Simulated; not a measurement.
## I_i (8-fold void) in NaI (Fm-3m), charge −1

Wanted: the geometry of I_i (8-fold void) at charge −1 in NaI (Fm-3m), and the states that it brings. We take a cell of 54 host atoms with 1 I put in.

Calculated with an electronic-structure code; plane-wave PAW DFT, PBEsol; relaxation and single points of a defect supercell at fixed charge in a uniform background.

### 1. Set-up

The cell holds 55 atoms: 27 Na and 28 I. Cell: a = 13.582 Å, b = 13.582 Å, c = 13.582 Å, α = 60.0°, β = 60.0°, γ = 60.0°. It derives from NaI (space group Fm-3m). Nearest the centre at fractional (0.750, 0.083, 0.750): I55 at 0.00 Å, I54 at 2.77 Å, Na41 at 2.77 Å, Na5 at 2.77 Å, I24 at 2.77 Å, Na37 at 2.77 Å, I40 at 2.77 Å, Na47 at 2.77 Å. The cell carries charge −1.

Screening for the image-charge correction: ε∞ = 3.48, ε0 = 7.34, from a response run on this crystal (DFPT, PBEsol) at that run's own cell.

The cell's shortest repeat is 13.6 Å.

### 2. Relaxing the atoms, PBEsol

Each atom starts 0.05 Å or so off its site in a random direction: a symmetric start keeps its symmetry, and would miss off-centre moves and Jahn–Teller distortions. Forces are taken at one point at (¼, ¼, ¼). The cell holds 1 electron more than the neutral one, with a uniform background that keeps it neutral on the whole.

Contents of qm1.relax/input.yaml:

```yaml
crystal:
  lattice:
    - [0.0, 9.60390783, 9.60390783]
    - [9.60390783, 0.0, 9.60390783]
    - [9.60390783, 9.60390783, 0.0]
  atoms:
    - { symbol: Na, position: [0.0, 0.0, 0.0] }
    - { symbol: I, position: [0.16666667, 0.16666667, 0.16666667] }
    - { symbol: Na, position: [0.0, 0.0, 0.33333333] }
    - { symbol: I, position: [0.16666667, 0.16666667, 0.5] }
    - { symbol: Na, position: [0.0, 0.0, 0.66666667] }
    - { symbol: I, position: [0.16666667, 0.16666667, 0.83333333] }
    - { symbol: Na, position: [0.0, 0.33333333, 0.0] }
    - { symbol: I, position: [0.16666667, 0.5, 0.16666667] }
    - { symbol: Na, position: [0.0, 0.33333333, 0.33333333] }
    - { symbol: I, position: [0.16666667, 0.5, 0.5] }
    - { symbol: Na, position: [0.0, 0.33333333, 0.66666667] }
    - { symbol: I, position: [0.16666667, 0.5, 0.83333333] }
    - { symbol: Na, position: [0.0, 0.66666667, 0.0] }
    - { symbol: I, position: [0.16666667, 0.83333333, 0.16666667] }
    - { symbol: Na, position: [0.0, 0.66666667, 0.33333333] }
    - { symbol: I, position: [0.16666667, 0.83333333, 0.5] }
    - { symbol: Na, position: [0.0, 0.66666667, 0.66666667] }
    - { symbol: I, position: [0.16666667, 0.83333333, 0.83333333] }
    - { symbol: Na, position: [0.33333333, 0.0, 0.0] }
    - { symbol: I, position: [0.5, 0.16666667, 0.16666667] }
    - { symbol: Na, position: [0.33333333, 0.0, 0.33333333] }
    - { symbol: I, position: [0.5, 0.16666667, 0.5] }
    - { symbol: Na, position: [0.33333333, 0.0, 0.66666667] }
    - { symbol: I, position: [0.5, 0.16666667, 0.83333333] }
    - { symbol: Na, position: [0.33333333, 0.33333333, 0.0] }
    - { symbol: I, position: [0.5, 0.5, 0.16666667] }
    - { symbol: Na, position: [0.33333333, 0.33333333, 0.33333333] }
    - { symbol: I, position: [0.5, 0.5, 0.5] }
    - { symbol: Na, position: [0.33333333, 0.33333333, 0.66666667] }
    - { symbol: I, position: [0.5, 0.5, 0.83333333] }
    - { symbol: Na, position: [0.33333333, 0.66666667, 0.0] }
    - { symbol: I, position: [0.5, 0.83333333, 0.16666667] }
    - { symbol: Na, position: [0.33333333, 0.66666667, 0.33333333] }
    - { symbol: I, position: [0.5, 0.83333333, 0.5] }
    - { symbol: Na, position: [0.33333333, 0.66666667, 0.66666667] }
    - { symbol: I, position: [0.5, 0.83333333, 0.83333333] }
    - { symbol: Na, position: [0.66666667, 0.0, 0.0] }
    - { symbol: I, position: [0.83333333, 0.16666667, 0.16666667] }
    - { symbol: Na, position: [0.66666667, 0.0, 0.33333333] }
    - { symbol: I, position: [0.83333333, 0.16666667, 0.5] }
    - { symbol: Na, position: [0.66666667, 0.0, 0.66666667] }
    - { symbol: I, position: [0.83333333, 0.16666667, 0.83333333] }
    - { symbol: Na, position: [0.66666667, 0.33333333, 0.0] }
    - { symbol: I, position: [0.83333333, 0.5, 0.16666667] }
    - { symbol: Na, position: [0.66666667, 0.33333333, 0.33333333] }
    - { symbol: I, position: [0.83333333, 0.5, 0.5] }
    - { symbol: Na, position: [0.66666667, 0.33333333, 0.66666667] }
    - { symbol: I, position: [0.83333333, 0.5, 0.83333333] }
    - { symbol: Na, position: [0.66666667, 0.66666667, 0.0] }
    - { symbol: I, position: [0.83333333, 0.83333333, 0.16666667] }
    - { symbol: Na, position: [0.66666667, 0.66666667, 0.33333333] }
    - { symbol: I, position: [0.83333333, 0.83333333, 0.5] }
    - { symbol: Na, position: [0.66666667, 0.66666667, 0.66666667] }
    - { symbol: I, position: [0.83333333, 0.83333333, 0.83333333] }
    - { symbol: I, position: [0.75, 0.083333, 0.75] }
  host:
    repeats: [3, 3, 3]
    atoms:
      - { symbol: Na, position: [0.0, 0.0, 0.0] }
      - { symbol: I, position: [0.5, 0.5, 0.5] }
total_charge: -1
basis:
  ecutwfc: 420
  xc_grid: 2
hamiltonian:
  xc: pbesol
  pseudopotentials: { kind: paw, paw: { folder: soft_1 }, xc_functional: pbe }
kpoints:
  mp_grid: { grid: [1, 1, 1], shift: [0.25, 0.25, 0.25] }
scf:
  occupations: { method: fixed }
  max_iter: 80
output:
  forces: true
  charged_corrections:
    epsilon: 3.48
    static_epsilon: 7.34
    defect_position: [0.75, 0.083333, 0.75]
relax:
  f_tol: 0.02
  max_steps: 80
  random_displacement: { amplitude: 0.05, seed: 9226 }
checkpoint:
  write: "../qm1.relax.run"
  compress: false
  write_wavefunctions: true
  write_every: 100000
```

Started as:

```
dft run input.yaml --threads 4 --pin off --max-ram 15073MiB --backend cpu --events-out ev --progress --plain --runs-dir out
```

Numbers of over 12 decimals in the logs are rounded to 6 here.

Output:

```text
[... repeated set-up lines and file paths are left out, and long positions are rounded to six places ...]
Engine: dft, aarch64-unknown-linux-gnu
Pseudopotentials: kind: paw
Pseudopotential: Na, paw, valence charge 9, recommended cutoff 420 eV (normal), soft_1/Na.paw
Pseudopotential: I, paw, valence charge 17, recommended cutoff 420 eV (normal), soft_1/I.paw
Functional definition: PBEsol
  exchange = pbesol_x
  correlation = pbesol_c
Crystal: 55 atoms, lattice volume = 1771.634 Å³
Basis set: ecut = 420 eV, 34621 PW (Γ), exchange–correlation on 192×192×192 points (8 copies of the dense FFT grid, shifted against one another)
Bands: 432, of which v1, the nominal top of the filled ones, is band 360 counted from 1 (359 counted from 0)
Symmetry: 1 space group operations
k-points: 1
Non-local potential: Na, projectors of the file, l = 0: 3, l = 1: 2, l = 2: 1
Non-local potential: I, projectors of the file, l = 0: 2, l = 1: 2, l = 2: 2, l = 3: 1
PAW form: soft (Blöchl's): semilocal exchange-correlation on the pseudo side does not see the compensation charge
PAW frozen core: Na, regenerated for the run's functional, and the local potential with it (the file was generated under x = pbe(κ = 0.804, μ = 0.219515), c = pbe(β = 0.066725))
PAW frozen core: I, regenerated for the run's functional, and the local potential with it (the file was generated under x = pbe(κ = 0.804, μ = 0.219515), c = pbe(β = 0.066725))
PAW one-centre angular grid: Na, 110 points (default); XC on 64 Gauss nodes
PAW one-centre angular grid: I, 590 points (default); XC on 64 Gauss nodes
Initial density: superposition of atomic densities (chi_scale 0.1, normalization cell, long waves kept (reshape's long-wave potential 0.21 eV rms))
Initial wavefunctions: pseudopotential atomic-orbital guess
Functional: x = pbesol(κ = 0.804, μ = 0.123457), c = pbesol(β = 0.046)
SCF iter   1: F=—  HF=-248042.481017 eV  |F-HF|=—  |Δ(HF+E_count)|=         —  Δρ=6.06e-2  dr2=7.24e1  ethr=3.10e-3  ⟨swp⟩=5.0  Hψ=1246  notcnv=0  defer=68
preconditioner: auto → Resta (q_TF=auto, 2.348 Å⁻¹)  ε∞=3.8  [insulator: Δε(μ)=0.142 eV  Ē_g=6.889 eV  n_scr=386 (ndim 8)  ℏωp=11.5 eV  f_vac=0.005  ε∞_Penn≈3.8]
SCF iter   2: F=—  HF=-248014.884133 eV  |F-HF|=—  |Δ(HF+E_count)|=    2.76e1  Δρ=2.12e-2  dr2=1.16e1  ethr=3.10e-3  ⟨swp⟩=3.0  Hψ=850  notcnv=0  defer=67
SCF iter   3: F=—  HF=-248010.275579 eV  |F-HF|=—  |Δ(HF+E_count)|=    4.61e0  Δρ=6.28e-3  dr2=1.12e0  ethr=1.61e-3  ⟨swp⟩=3.0  Hψ=683  notcnv=0  defer=67
SCF iter   4: F=—  HF=-248009.925889 eV  |F-HF|=—  |Δ(HF+E_count)|=   3.50e-1  Δρ=1.64e-3  dr2=1.18e-1  ethr=1.56e-4  ⟨swp⟩=4.0  Hψ=487  notcnv=0  defer=70
SCF iter   5: F=—  HF=-248009.909787 eV  |F-HF|=—  |Δ(HF+E_count)|=   1.61e-2  Δρ=8.06e-4  dr2=1.04e-2  ethr=1.63e-5  ⟨swp⟩=4.0  Hψ=571  notcnv=0  defer=70
SCF iter   6: F=—  HF=-248009.910777 eV  |F-HF|=—  |Δ(HF+E_count)|=   9.90e-4  Δρ=1.53e-4  dr2=6.19e-4  ethr=1.44e-6  ⟨swp⟩=2.0  Hψ=727  notcnv=0  defer=70
SCF iter   7: F=—  HF=-248009.910150 eV  |F-HF|=—  |Δ(HF+E_count)|=   6.28e-4  Δρ=4.16e-5  dr2=3.78e-5  ethr=8.60e-8  ⟨swp⟩=2.0  Hψ=765  notcnv=0  defer=70
SCF iter   8: F=-248009.910179 eV  HF=-248009.910176 eV  |F-HF|=2.85e-6  |Δ(HF+E_count)|=   2.66e-5  Δρ=1.12e-5  dr2=3.13e-6  ethr=1.39e-9  ⟨swp⟩=6.0  Hψ=1329  notcnv=0
SCF 1 converged in 8 iterations: F = -248009.910179 eV  dr2 = 3.13e-6
  greatest PAW one-centre occupation: 0.999 electrons in one spin orbital (limit 2), on the Na atom at site 40 (counted from 0), in its partial waves of l = 0
relax step   1: F+E_penalty+E_count = -248009.91017897 eV  Δ(F+E_penalty+E_count) = +0.000e0 eV  max|allowed force component| = 3.042e0 eV/Å  Δτ_max = 0.0000 Å  (8 SCF iters, dr2 threshold 1.00e-5 eV, accepted)
[... the SCF cycles and remarks between the steps are left out from here to the last step ...]
relax step   2: F+E_penalty+E_count = -248012.88821021 eV  Δ(F+E_penalty+E_count) = -2.978e0 eV  max|allowed force component| = 1.795e0 eV/Å  Δτ_max = 0.1950 Å  (5 SCF iters, dr2 threshold 1.00e-4 eV, accepted)
relax step   3: F+E_penalty+E_count = -248014.63819036 eV  Δ(F+E_penalty+E_count) = -1.750e0 eV  max|allowed force component| = 9.313e-1 eV/Å  Δτ_max = 0.1959 Å  (5 SCF iters, dr2 threshold 1.00e-4 eV, accepted)
relax step   4: F+E_penalty+E_count = -248015.45879116 eV  Δ(F+E_penalty+E_count) = -8.206e-1 eV  max|allowed force component| = 3.069e-1 eV/Å  Δτ_max = 0.1984 Å  (5 SCF iters, dr2 threshold 1.00e-4 eV, accepted)
relax step   5: F+E_penalty+E_count = -248015.65722158 eV  Δ(F+E_penalty+E_count) = -1.984e-1 eV  max|allowed force component| = 3.574e-2 eV/Å  Δτ_max = 0.1684 Å  (6 SCF iters, dr2 threshold 1.02e-5 eV, accepted)
relax step   6: F+E_penalty+E_count = -248015.66338386 eV  Δ(F+E_penalty+E_count) = -6.162e-3 eV  max|allowed force component| = 4.413e-2 eV/Å  Δτ_max = 0.0378 Å  (6 SCF iters, accepted)
relax step   7: F+E_penalty+E_count = -248015.66374464 eV  Δ(F+E_penalty+E_count) = -3.608e-4 eV  max|allowed force component| = 2.653e-2 eV/Å  Δτ_max = 0.0207 Å  (6 SCF iters, accepted)
SCF iter   1: F=—  HF=-248015.665792 eV  |F-HF|=—  |Δ(HF+E_count)|=         —  Δρ=2.88e-4  dr2=1.16e-3  ethr=1.87e-6  ⟨swp⟩=6.0  Hψ=807  notcnv=0  defer=70
SCF iter   2: F=—  HF=-248015.665476 eV  |F-HF|=—  |Δ(HF+E_count)|=   3.16e-4  Δρ=1.49e-4  dr2=2.27e-4  ethr=1.61e-7  ⟨swp⟩=2.0  Hψ=678  notcnv=0  defer=70
SCF iter   3: F=—  HF=-248015.665399 eV  |F-HF|=—  |Δ(HF+E_count)|=   7.76e-5  Δρ=2.09e-5  dr2=5.89e-6  ethr=3.16e-8  ⟨swp⟩=2.0  Hψ=714  notcnv=0  defer=70
SCF iter   4: F=—  HF=-248015.664006 eV  |F-HF|=—  |Δ(HF+E_count)|=   1.39e-3  Δρ=3.92e-6  dr2=3.42e-7  ethr=8.18e-10  ⟨swp⟩=2.0  Hψ=712  notcnv=0  defer=70
SCF iter   5: F=-248015.664006 eV  HF=-248015.664006 eV  |F-HF|=6.29e-9  |Δ(HF+E_count)|=   9.62e-8  Δρ=9.82e-7  dr2=3.29e-8  ethr=1.39e-11  ⟨swp⟩=5.0  Hψ=1318  notcnv=0
SCF 8 converged in 5 iterations: F = -248015.664006 eV  dr2 = 3.29e-8
relax step   8: F+E_penalty+E_count = -248015.66400584 eV  Δ(F+E_penalty+E_count) = -2.612e-4 eV  max|allowed force component| = 6.488e-3 eV/Å  Δτ_max = 0.0124 Å  (5 SCF iters, accepted)
NSCF: frozen V_eff on 1 k-points
the band table was solved once a step of the walk had ended and its energy, with any forces and stress, was formed, with the checks that follow a solve (1965 applications of the Hamiltonian). They found nothing against the state; [...]
SCF converged after 5 iterations
Free energy (F): -248015.664006 eV
Harris-Foulkes:  -248015.664006 eV  (|F-HF|=6.29e-9)
Internal energy: -248015.664006 eV  (E = F + TS)
E sigma→0 (E₀):  -248015.664006 eV
Fermi energy:    4.768656 eV
--- Per-component energies (eV) ---
  E_band       = -16594.882775
  E_kinetic    = 7558.780885
  E_local      = -100181.636817  (includes V_loc(G=0)·N_el)
  E_nonlocal   = 10860.957165
  E_hartree    = 40745.610207
  E_xc         = -4001.723715
  E_vxc        = -4400.314545  (∫ρ·V_xc dr)
  E_paw        = -139403.758832  (= ΣΔE_a)
  E_vpaw       = -11923.818027  (= ΣTr[D̂ρ^β])
  E_aug_tail   = -0.068534  (compensation charges beyond the density's cutoff)
  E_ewald      = -63606.840902
  E_core_change = 13.016537  (= ΣΔE_core)
  E_smearing   = -0.000000  (= −TS)
  E_closure    = -0.000000  (closes the sum)
  E_deformation_potential = -10.767035  (in the stress; not in F)
  Σ components = -248015.664006   (vs F -248015.664006, Δ=0.00e0)
--- Forces (eV/Å), atoms counted from 1 ---
  atom   1  Na    -0.00127750    -0.00036847    -0.00150892
  atom   2  I      0.00039900     0.00070103     0.00061842
  [... 2 atoms left out ...]
  atom   5  Na    -0.00100322    -0.00030874    -0.00100425
  [... 18 atoms left out ...]
  atom  24  I      0.00006102     0.00073923    -0.00126699
  [... 12 atoms left out ...]
  atom  37  Na    -0.00163745    -0.00026097    -0.00065008
  [... 2 atoms left out ...]
  atom  40  I     -0.00137096     0.00069461     0.00016736
  atom  41  Na    -0.00191122    -0.00114436    -0.00116230
  atom  42  I     -0.00203154    -0.00168369    -0.00148658
  [... 4 atoms left out ...]
  atom  47  Na    -0.00226231     0.00040197    -0.00160624
  [... 4 atoms left out ...]
  atom  52  I     -0.00162937    -0.00079853    -0.00054399
  [... 1 atom left out ...]
  atom  54  I     -0.00027511    -0.00087619     0.00061612
  atom  55  I      0.00648710     0.00262410     0.00512148
  max |Σ_I F_I| component: 4.55e-5 eV/Å
--- Charged-cell corrections in eV (Makov–Payne, q = -1.000 e, ε = 7.340) ---
  F (periodic)     = -248015.664006  (uncorrected; the corrections below are reported, never added to it)
  E_corr1          = +0.234139  (monopole, q²α_M/2εL)
  F Makov-Payne    = -248015.429867  (F + E_corr1; no measured alignment; for a localised charge, not one spread in a band: unchecked)
  no potential alignment in this run, which stands beside a crystal: run the host's input off dft write-host-input, and read the two finished runs by dft place-levels (neither reads a slab, a wire or a sheet, whose cell leaves a vacuum)
--- Band table (eV) ---
  k-point 0: bands = ["-46.8557", "-46.8542", "-46.8538", "-46.8528", [... 424 left out ...] "11.3239", "11.3877", "11.4084", "11.4087"]
--- Relaxed structure (8 steps of the walk, 8 accepted, 0 SCFs on fresh bases) ---
  F+E_penalty+E_count = -248015.66400584 eV   max|allowed force component| = 6.488e-3 eV/Å
  atoms:
    - { symbol: Na, position: [0.005161, -0.003824, 0.005579] }
    - { symbol: I, position: [0.168653, 0.163770, 0.169018] }
    [... 2 atoms left out ...]
    - { symbol: Na, position: [0.010241, -0.003435, 0.663494] }
    [... 18 atoms left out ...]
    - { symbol: I, position: [0.435358, 0.188735, 0.855593] }
    [... 12 atoms left out ...]
    - { symbol: Na, position: [0.663030, -0.003221, 0.010448] }
    [... 2 atoms left out ...]
    - { symbol: I, position: [0.855230, 0.188867, 0.435538] }
    - { symbol: Na, position: [0.661044, -0.005124, 0.661670] }
    - { symbol: I, position: [0.853483, 0.186778, 0.853951] }
    [... 4 atoms left out ...]
    - { symbol: Na, position: [0.663132, 0.343077, 0.663639] }
    [... 4 atoms left out ...]
    - { symbol: I, position: [0.834162, 0.831721, 0.498702] }
    [... 1 atom left out ...]
    - { symbol: I, position: [0.855544, 0.768075, 0.855912] }
    - { symbol: I, position: [0.748431, 0.081008, 0.748556] }
```

Elapsed: 4 min, on 4 threads of Arm Neoverse V2, shared host; peak memory 4.1 GiB; 15 min of CPU time.

Relaxation path:

| step | energy less that of the first step (eV) | largest force component (eV/Å) |
| --- | --- | --- |
| 1 | 0.0000 | 3.0424 |
| 2 | -2.9780 | 1.7951 |
| 3 | -4.7280 | 0.9313 |
| 4 | -5.5486 | 0.3069 |
| 5 | -5.7470 | 0.0357 |
| 6 | -5.7532 | 0.0441 |
| 7 | -5.7536 | 0.0265 |
| 8 | -5.7538 | 0.0065 |

The atoms that moved most (Å, from the sites as typed, ahead of the random displacement, the mean shift of all atoms taken out):

| atom | dx | dy | dz | length |
| --- | --- | --- | --- | --- |
| I54 | -0.407 | 0.434 | -0.407 | 0.720 |
| I40 | -0.403 | -0.405 | 0.430 | 0.715 |
| I24 | 0.429 | -0.404 | -0.402 | 0.713 |
| I42 | 0.394 | 0.395 | 0.393 | 0.683 |
| Na41 | -0.094 | -0.099 | -0.096 | 0.167 |
| Na13 | -0.021 | 0.126 | -0.021 | 0.130 |
| Na9 | -0.022 | -0.022 | 0.125 | 0.129 |
| Na25 | 0.124 | -0.022 | -0.022 | 0.128 |

The largest force component ends at 0.0065 eV/Å, within the tolerance of 0.02 eV/Å. The energy fell by 5.75 eV, counted from the randomly displaced start.

Neighbours of I55 at the end:

| atom | distance (Å) |
| --- | --- |
| Na41 | 2.888 |
| Na5 | 2.904 |
| Na37 | 2.905 |
| Na47 | 2.907 |
| I54 | 3.471 |
| I40 | 3.472 |
| I24 | 3.473 |
| I42 | 3.507 |

(Continued in part 2 of 2.)

[Logs are printed without paths, hosts, clocks, repeated set-up lines and the standing remarks that a program may print on its own settings, such as how far it seeks lower states.]

[Hosts, paths, dates, database ids (printed as entryN), source tags and the programs' standing remarks are cut or masked in the printed files.]

[A defect's name tells the site on which it was built; relaxed atoms can leave that site.]

[For some hosts the program warned that the k-mesh of the response run may be too coarse for force constants and the static dielectric constant; such warnings are not shown here.]
